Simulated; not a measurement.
Records of electronic-structure calculations.

## Generalised stacking fault on (110) of BePd (80 atoms): cost and accuracy of settings

The cell holds 80 atoms: 40 Be and 40 Pd. Its edges and angles: a = 5.626 Å, b = 7.956 Å, c = 19.958 Å, α = 90.0°, β = 85.3°, γ = 90.0°. It derives from BePd (CsCl-type). CsCl-type BePd (a = 2.813 A), cell with z along [110], 2 x 2 x 5 periods; the third cell vector is tilted by 0.583 of [001] and lengthened by 0 A, so the cell holds one fault; displaced by a Gaussian of 0.01 A. The structure's axis is c.

```
method                      : Kohn-Sham DFT, PBE, PAW (set soft_2), plane waves (and 2 further levels or steps)
program                     : unnamed code
settings of one run         : cutoff 420 eV, 4×3×1 k-mesh, Fermi-Dirac occupations, smearing width 0.1 eV, threads 4, repeats 1×1×1
cost                        : 5 runs, 17 min in all on 4 threads of Arm Neoverse V2, shared host (the runs of this entry)
notes                       : The program’s warnings: slots ram shed. 82 levels are partly filled, by over 2 % (on the run’s k-points), as in a metal. The geometry was built by rule, was displaced at random and isn’t relaxed at this level: its force components are 0.52 eV/Å r.m.s. The host structure and its lattice constant were typed by rule, without a check against the phase diagram.
free energy per atom        : -3533.3349 eV/atom
density                     : 8.611 g/cm³
pressure                    : 5.148 GPa
r.m.s. force component      : 0.5205 eV/Å
wall time of the 5 DFT runs : 17 min
```

Tightening the reference moves its forces by 0.030 % with a cutoff of 600 eV, within the tolerance. No finished run tests a denser k-mesh on its own, so convergence there is open, and in a cell without a clear gap sampling can be the largest error. Of the other numerical variants, support functions low (0.13 %) stays within 1 % of the reference; Γ point alone (34 %) lies over 1 %. The change to dispersion D3(BJ)+ATM moves the forces by 0.61 meV/Å r.m.s. (0.12 %).

[Logs are printed without paths, hosts, clocks, repeated set-up lines and the standing remarks that a program may print on its own settings, such as how far it seeks lower states.]

[Hosts, paths, dates, database ids (printed as entryN), source tags and the programs' standing remarks are cut or masked in the printed files.]
